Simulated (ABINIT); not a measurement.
## A GW run on CdS (Greenockite) in ABINIT, with inputs changed

What do changed inputs do to GW on CdS (Greenockite)?

Main program and level: ABINIT 10.8.3; PBE and many-body steps on it, plane waves.

### Step 1. Starting point

It takes space group P6_3mc (No. 186, hexagonal). The conventional cell has a = 4.137 Å, b = 4.137 Å, c = 6.714 Å, α = 90.00°, β = 90.00°, γ = 120.00°. Cd has 4 S at 2.52 to 2.53 Å nearest. Nearest to S lie 4 Cd at 2.52 to 2.53 Å. Farther neighbours and most contacts between anions are not listed.

The cell and positions come from the Crystallography Open Database and are kept as given unless a step says otherwise.

### Step 2. Screening, 3×3×2 mesh, 120 bands, screening to 108.8 eV

This step: ABINIT 10.8.3; RPA screening on PBE, plane waves, norm-conserving pseudopotentials.

The RPA dielectric matrix is built and inverted for each q.

File run.abi:

```
acell 3*1.0 Angstrom
rprim 
  4.137000000025 -0.000000000006 0.000000000000
  -2.068500000008 3.582747095481 0.000000000000
  0.000000000000 0.000000000000 6.714400000000
ntypat 2
znucl 48 16
natom 4
typat 1 1 2 2
xred 
  0.666666666667 0.333333333333 0.000000000000
  0.333333333333 0.666666666667 0.500000000000
  0.666666666667 0.333333333333 0.375000000000
  0.333333333333 0.666666666667 0.875000000000
pp_dirpath "pseudos"
pseudos "Cd.upf, S.upf"
ecut 47
ngkpt 3 3 2
nshiftk 1
shiftk 0 0 0
kptopt 1
chksymbreak 0
istwfk *1
occopt 1
irdwfk 1
optdriver 3
nband 120
ecuteps 4
inclvkb 2
awtr 1
symchi 1
indata_prefix "in"
outdata_prefix "out"
tmpdata_prefix "tmp"
```

On the command line:

```console
> OMP_NUM_THREADS=1 mpirun -n 4 abinit run.abi > log
```

What it wrote:

```text
.Version 10.8.3 of ABINIT. v10.8.2 released Aug 2026.

 Symmetries : space group P6_3 m c (#186); Bravais hP (primitive hexag.)
[... echo of the input left out ...]
== DATASET  1 ==================================================================
-   mpi_nproc: 4, omp_nthreads: 1 (-1 if OMP is not activated)

--- !DatasetInfo
iteration_state: {dtset: 1, }
dimensions: {natom: 4, nkpt: 6, mband: 120, nsppol: 1, nspinor: 1, nspden: 1, mpw: 10374, }
cutoff_energies: {ecut:  47.0, pawecutdg:  -1.0, }
electrons: {nelect:   5.20000000E+01, charge:   0.00000000E+00, occopt:   1.00000000E+00, tsmear:   1.00000000E-02, }

 SCREENING: Calculation of the susceptibility and dielectric matrices

 Based on a program developped by R.W. Godby, V. Olevano, G. Onida, and L. Reining.
 Incorporated in ABINIT by V. Olevano, G.-M. Rignanese, and M. Torrent.
.Using double precision arithmetic ; gwpc =  8

[... cell and pseudopotentials left out ...]
--------------------------------------------------------------------------------

 ==== K-mesh for the wavefunctions ====
 Number of points in the irreducible wedge :     6
[... list of points left out ...]
 Together with 12 symmetry operations and time-reversal symmetry
 yields    18 points in the full Brillouin Zone.

 ==== Q-mesh for the screening function ====
 Number of points in the irreducible wedge :     6
[... list of points left out ...]
 Together with 12 symmetry operations and time-reversal symmetry
 yields    18 points in the full Brillouin Zone.

 setmesh: FFT mesh size selected  =    27x   27x   54
          total number of points  =        39366

 vcoul_init : cutoff-mode = AUXILIARY_FUNCTION
 q-points for optical limit:   1
     1)      0.000010    0.000020    0.000030

- screening: taking advantage of time-reversal symmetry
- Maximum band index for partially occupied states nbvw = 26
- Remaining bands to be divided among processors   nbcw = 94
- Number of bands treated by each node ~23

 Number of electrons calculated from density =   52.0000; Expected =   52.0000
 average of density, n =  0.077428
 r_s =    1.4555
 omega_plasma =   26.8414 [eV]

 calculating chi0 at frequencies [eV] :
  1    0.000000E+00    0.000000E+00
  2    0.000000E+00    2.684136E+01

--------------------------------------------------------------------------------
  q-point number  1        q = ( 0.000000, 0.000000, 0.000000) [r.l.u.]
--------------------------------------------------------------------------------
[... chi0 elements left out ...]
 For q-point:  0.000010 0.000020 0.000030
  dielectric constant =  13.5691
  dielectric constant without local fields =  14.3599

  Average fulfillment of the sum rule on Im[epsilon] for q-point    1 :     49.15  [%]
[... wings left out ...]
  q-point number  2        q = ( 0.333333, 0.000000, 0.000000) [r.l.u.]
--------------------------------------------------------------------------------
[... chi0 elements left out ...]
  Average fulfillment of the sum rule on Im[epsilon] for q-point    2 :     54.13  [%]

 [... 4 further q-points ...]
```

Run time: 40 s. Hardware: 4 MPI ranks of Arm Neoverse V2, shared host; peak memory 1.4 GiB.

This step gave:

| Item | Value |
| --- | --- |
| ε∞ with local fields, on this mesh, along the program's q direction | 13.57 |
| the same without local fields | 14.36 |
| plasma frequency | 26.84 eV |
| plane waves in the screening matrix | 263 |

Local fields lower ε∞ by 6 %. On a Γ-centred mesh this coarse the value itself is usually too large, while a short band sum pulls it down.

### Step 3. Base

The self-energy is evaluated for the states that the input lists, and the levels follow from it, in one-shot runs by the linearised quasiparticle equation.

This step: G0W0 on PBE, plane waves, norm-conserving pseudopotentials.

run.abi, as its differences from that of step 2:

```diff
@@ -25,8 +25,15 @@
 irdwfk 1
-optdriver 3
+optdriver 4
 nband 120
+gwcalctyp 0
+ecutsigx 47
+symsigma 1
+nkptgw 1
+kptgw 
+  0.0000000000 0.0000000000 0.0000000000
+bdgw 
+  25 28
 ecuteps 4
-inclvkb 2
-awtr 1
-symchi 1
+irdscr 1
+ppmodel 1
 indata_prefix "in"
```

What it wrote:

```text
.Version 10.8.3 of ABINIT. v10.8.2 released Aug 2026.

 Symmetries : space group P6_3 m c (#186); Bravais hP (primitive hexag.)
[... echo of the input left out ...]
== DATASET  1 ==================================================================
-   mpi_nproc: 4, omp_nthreads: 1 (-1 if OMP is not activated)

--- !DatasetInfo
iteration_state: {dtset: 1, }
dimensions: {natom: 4, nkpt: 6, mband: 120, nsppol: 1, nspinor: 1, nspden: 1, mpw: 10374, }
cutoff_energies: {ecut:  47.0, pawecutdg:  -1.0, }
electrons: {nelect:   5.20000000E+01, charge:   0.00000000E+00, occopt:   1.00000000E+00, tsmear:   1.00000000E-02, }

 SIGMA: Calculation of the GW corrections

 Based on a program developped by R.W. Godby, V. Olevano, G. Onida, and L. Reining.
 Incorporated in ABINIT by V. Olevano, G.-M. Rignanese, and M. Torrent.
.Using double precision arithmetic ; gwpc =  8

[... cell and pseudopotentials left out ...]
--------------------------------------------------------------------------------

 ==== K-mesh for the wavefunctions ====
 Number of points in the irreducible wedge :     6
[... list of points left out ...]
 Together with 12 symmetry operations and time-reversal symmetry
 yields    18 points in the full Brillouin Zone.

 ==== Q-mesh for screening function ====
 Number of points in the irreducible wedge :     6
[... list of points left out ...]
 Together with 12 symmetry operations and time-reversal symmetry
 yields    18 points in the full Brillouin Zone.

 vcoul_init : cutoff-mode = AUXILIARY_FUNCTION
 q-points for optical limit:   1
     1)      0.000010    0.000020    0.000030
 setmesh: FFT mesh size selected  =    45x   45x   80
          total number of points  =       162000

 Number of electrons calculated from density =   52.0000; Expected =   52.0000
 average of density, n =  0.077428
 r_s =    1.4555
 omega_plasma =   26.8414 [eV]

 === KS Band Gaps ===
  >>>> For spin  1
   Minimum direct gap =   1.1981 [eV], located at k-point      :   0.0000  0.0000  0.0000
   Fundamental gap    =   1.1981 [eV], Top of valence bands at :   0.0000  0.0000  0.0000
                                       Bottom of conduction at :   0.0000  0.0000  0.0000
 SIGMA fundamental parameters:
 PLASMON POLE MODEL  1
 number of plane-waves for SigmaX                10251
 number of plane-waves for SigmaC and W            263
 number of plane-waves for wavefunctions         10251
 number of bands                                   120
 number of independent spin polarizations            1
 number of spinorial components                      1
 number of k-points in IBZ                           6
 number of q-points in IBZ                           6
 number of symmetry operations                      12
 number of k-points in BZ                           18
 number of q-points in BZ                           18
 number of frequencies for dSigma/dE                 9
 frequency step for dSigma/dE [eV]                0.25
 number of omega for Sigma on real axis              0
 max omega for Sigma on real axis  [eV]           0.00
 zcut for avoiding poles [eV]                     0.10

 EPSILON^-1 parameters (SCR file):
 dimension of the eps^-1 matrix on file            263
 dimension of the eps^-1 matrix used               263
 number of plane-waves for wavefunctions         10251
 number of bands                                   120
 number of q-points in IBZ                           6
 number of frequencies                               2
 number of real frequencies                          1
 number of imag frequencies                          1

 matrix elements of self-energy operator (all in [eV])

 Perturbative Calculation

--- !SelfEnergy_ee
iteration_state: {dtset: 1, }
kpoint     : [   0.000,    0.000,    0.000, ]
spin       : 1
KS_gap     :    1.198
QP_gap     :    2.034
Delta_QP_KS:    0.836
data: !SigmaeeData |
     Band     E0 <VxcDFT>   SigX SigC(E0)      Z dSigC/dE  Sig(E)    E-E0       E
       25   4.369 -15.331 -18.293   2.518   0.780  -0.281 -15.677  -0.346   4.023
       26   4.369 -15.331 -18.293   2.518   0.780  -0.281 -15.677  -0.346   4.023
       27   5.567 -10.684  -6.575  -3.507   0.814  -0.229 -10.194   0.490   6.057
       28   7.145 -11.042  -6.562  -3.715   0.816  -0.226 -10.418   0.623   7.768

== END DATASET(S) ==============================================================
================================================================================

 -outvars: echo values of variables after computation  --------
           etotal      0.0000000000E+00
            nband         120
             nkpt           6
          spgroup         186
 [... the other variables as echoed above ...]

 Calculation completed.
```

It took 5.2 s on 4 MPI ranks; peak memory 1.1 GiB.

Numbers from this step:

```
G0W0 gap on the points computed              : 2.034 eV
starting gap on the mesh                     : 1.198 eV
k of the valence top                         : 0, 0, 0
k of the conduction bottom                   : 0, 0, 0
Z at the valence top                         : 0.78
Z at the conduction bottom                   : 0.814
least direct G0W0 gap on the computed points : 2.034 eV
```

The gap on the mesh goes from 1.20 eV to 2.03 eV, a correction of +0.84 eV.

### Step 4. Scissors in G

run.abi, as its differences from that of step 3:

```diff
@@ -38,2 +38,3 @@
 ppmodel 1
+mbpt_sciss 1.0 eV
 indata_prefix "in"
```

What it wrote:

```text
.Version 10.8.3 of ABINIT. v10.8.2 released Aug 2026.

 Symmetries : space group P6_3 m c (#186); Bravais hP (primitive hexag.)
[... echo of the input left out ...]
== DATASET  1 ==================================================================
-   mpi_nproc: 4, omp_nthreads: 1 (-1 if OMP is not activated)

--- !DatasetInfo
iteration_state: {dtset: 1, }
dimensions: {natom: 4, nkpt: 6, mband: 120, nsppol: 1, nspinor: 1, nspden: 1, mpw: 10374, }
cutoff_energies: {ecut:  47.0, pawecutdg:  -1.0, }
electrons: {nelect:   5.20000000E+01, charge:   0.00000000E+00, occopt:   1.00000000E+00, tsmear:   1.00000000E-02, }

 SIGMA: Calculation of the GW corrections

 Based on a program developped by R.W. Godby, V. Olevano, G. Onida, and L. Reining.
 Incorporated in ABINIT by V. Olevano, G.-M. Rignanese, and M. Torrent.
.Using double precision arithmetic ; gwpc =  8

[... cell and pseudopotentials left out ...]
--------------------------------------------------------------------------------

 ==== K-mesh for the wavefunctions ====
 Number of points in the irreducible wedge :     6
[... list of points left out ...]
 Together with 12 symmetry operations and time-reversal symmetry
 yields    18 points in the full Brillouin Zone.

 ==== Q-mesh for screening function ====
 Number of points in the irreducible wedge :     6
[... list of points left out ...]
 Together with 12 symmetry operations and time-reversal symmetry
 yields    18 points in the full Brillouin Zone.

 vcoul_init : cutoff-mode = AUXILIARY_FUNCTION
 q-points for optical limit:   1
     1)      0.000010    0.000020    0.000030
 setmesh: FFT mesh size selected  =    45x   45x   80
          total number of points  =       162000

 Number of electrons calculated from density =   52.0000; Expected =   52.0000
[...]
number of q-points in IBZ                           6
 number of symmetry operations                      12
 number of k-points in BZ                           18
 number of q-points in BZ                           18
 number of frequencies for dSigma/dE                 9
 frequency step for dSigma/dE [eV]                0.25
 number of omega for Sigma on real axis              0
 max omega for Sigma on real axis  [eV]           0.00
 zcut for avoiding poles [eV]                     0.10
 scissor energy [eV]                              1.00

 EPSILON^-1 parameters (SCR file):
 dimension of the eps^-1 matrix on file            263
 dimension of the eps^-1 matrix used               263
 number of plane-waves for wavefunctions         10251
 number of bands                                   120
 number of q-points in IBZ                           6
 number of frequencies                               2
 number of real frequencies                          1
 number of imag frequencies                          1

 matrix elements of self-energy operator (all in [eV])

 Perturbative Calculation

--- !SelfEnergy_ee
iteration_state: {dtset: 1, }
kpoint     : [   0.000,    0.000,    0.000, ]
spin       : 1
KS_gap     :    1.198
QP_gap     :    2.142
Delta_QP_KS:    0.944
data: !SigmaeeData |
     Band     E0 <VxcDFT>   SigX SigC(E0)      Z dSigC/dE  Sig(E)    E-E0       E
       25   4.369 -15.331 -18.293   2.579   0.783  -0.278 -15.631  -0.299   4.070
       26   4.369 -15.331 -18.293   2.579   0.783  -0.278 -15.631  -0.299   4.070
       27   5.567 -10.684  -6.575  -3.544   0.815  -0.226 -10.039   0.645   6.212
       28   7.145 -11.042  -6.562  -3.748   0.817  -0.224 -10.261   0.781   7.926

== END DATASET(S) ==============================================================
================================================================================

 -outvars: echo values of variables after computation  --------
           etotal      0.0000000000E+00
            nband         120
             nkpt           6
          spgroup         186
 [... the other variables as echoed above ...]

 Calculation completed.
```

The job ended after 5.2 s (4 MPI ranks; peak memory 1.1 GiB).

This step gave:

```
G0W0 gap on the points computed              : 2.142 eV
starting gap on the mesh                     : 1.198 eV
k of the valence top                         : 0, 0, 0
k of the conduction bottom                   : 0, 0, 0
Z at the valence top                         : 0.783
Z at the conduction bottom                   : 0.815
least direct G0W0 gap on the computed points : 2.142 eV
```

### Step 5. No symmetry in the self-energy

run.abi, as its differences from that of step 4:

```diff
@@ -29,3 +29,3 @@
 ecutsigx 47
-symsigma 1
+symsigma 0
 nkptgw 1
@@ -38,3 +38,2 @@
 ppmodel 1
-mbpt_sciss 1.0 eV
 indata_prefix "in"
```

What it wrote:

```text
.Version 10.8.3 of ABINIT. v10.8.2 released Aug 2026.

 Symmetries : space group P6_3 m c (#186); Bravais hP (primitive hexag.)
[... echo of the input left out ...]
== DATASET  1 ==================================================================
-   mpi_nproc: 4, omp_nthreads: 1 (-1 if OMP is not activated)

--- !DatasetInfo
iteration_state: {dtset: 1, }
dimensions: {natom: 4, nkpt: 6, mband: 120, nsppol: 1, nspinor: 1, nspden: 1, mpw: 10374, }
cutoff_energies: {ecut:  47.0, pawecutdg:  -1.0, }
[...]
26   4.369 -15.331 -18.293   2.518   0.780  -0.281 -15.677  -0.346   4.023
       27   5.567 -10.684  -6.575  -3.507   0.814  -0.229 -10.194   0.490   6.057
       28   7.145 -11.042  -6.562  -3.715   0.816  -0.226 -10.418   0.623   7.768

== END DATASET(S) ==============================================================
================================================================================

 -outvars: echo values of variables after computation  --------
           etotal      0.0000000000E+00
            nband         120
             nkpt           6
          spgroup         186
 [... the other variables as echoed above ...]

 Calculation completed.
```

It took 9.8 s on 4 MPI ranks; peak memory 1.1 GiB; 39 s of CPU time.

Numbers from this step:

```
G0W0 gap on the points computed              : 2.033 eV
starting gap on the mesh                     : 1.198 eV
k of the valence top                         : 0, 0, 0
k of the conduction bottom                   : 0, 0, 0
least direct G0W0 gap on the computed points : 2.033 eV
```

Against G0W0 in ABINIT (3×3×2 mesh, 120 bands, screening to 108.8 eV, Godby-Needs plasmon pole), the gap moves by −0.001 eV.

### Step 6. Broadening of the poles

run.abi, as its differences from that of step 5:

```diff
@@ -29,3 +29,3 @@
 ecutsigx 47
-symsigma 0
+symsigma 1
 nkptgw 1
@@ -38,2 +38,3 @@
 ppmodel 1
+zcut 0.01 eV
 indata_prefix "in"
```

What it wrote:

```text
.Version 10.8.3 of ABINIT. v10.8.2 released Aug 2026.

 Symmetries : space group P6_3 m c (#186); Bravais hP (primitive hexag.)
[... echo of the input left out ...]
== DATASET  1 ==================================================================
-   mpi_nproc: 4, omp_nthreads: 1 (-1 if OMP is not activated)

--- !DatasetInfo
iteration_state: {dtset: 1, }
dimensions: {natom: 4, nkpt: 6, mband: 120, nsppol: 1, nspinor: 1, nspden: 1, mpw: 10374, }
cutoff_energies: {ecut:  47.0, pawecutdg:  -1.0, }
[...]
26   4.369 -15.331 -18.293   2.518   0.780  -0.281 -15.677  -0.346   4.023
       27   5.567 -10.684  -6.575  -3.507   0.814  -0.229 -10.194   0.490   6.057
       28   7.145 -11.042  -6.562  -3.715   0.816  -0.226 -10.418   0.623   7.768

== END DATASET(S) ==============================================================
================================================================================

 -outvars: echo values of variables after computation  --------
           etotal      0.0000000000E+00
            nband         120
             nkpt           6
          spgroup         186
 [... the other variables as echoed above ...]

 Calculation completed.
```

Elapsed: 5.2 s, on 4 MPI ranks; peak memory 1.1 GiB; 20 s of CPU time.

This step gave:

| Property | Result |
| --- | --- |
| G0W0 gap on the points computed | 2.034 eV |
| starting gap on the mesh | 1.198 eV |
| k of the valence top | 0, 0, 0 |
| k of the conduction bottom | 0, 0, 0 |
| least direct G0W0 gap on the computed points | 2.034 eV |

Against G0W0 in ABINIT (3×3×2 mesh, 120 bands, screening to 108.8 eV, Godby-Needs plasmon pole), the gap moves by +0.000 eV.

(Continued in part 2 of 2.)

[Paths, hosts, dates, memory and timing lines, banners, echoed tables and standing remarks are left out of the program output.]

[Logs are printed without paths, hosts, clocks, repeated set-up lines and the standing remarks that a program may print on its own settings, such as how far it seeks lower states.]

[Runs of the session that timed out or met a known fault of the program may be left out.]

[Hosts, paths, dates, database ids (printed as entryN), source tags and the programs' standing remarks are cut or masked in the printed files.]

[G0W0 gaps are taken among the corrected bands and points alone; a level outside them can change the order at an edge.]

[Where the unnamed code stands beside ABINIT at settings called matched, ABINIT's density can come from a denser mesh and the files from another edition; pairs whose starting gaps differed by over 0.03 eV were left out, so agreement reads better than it is.]
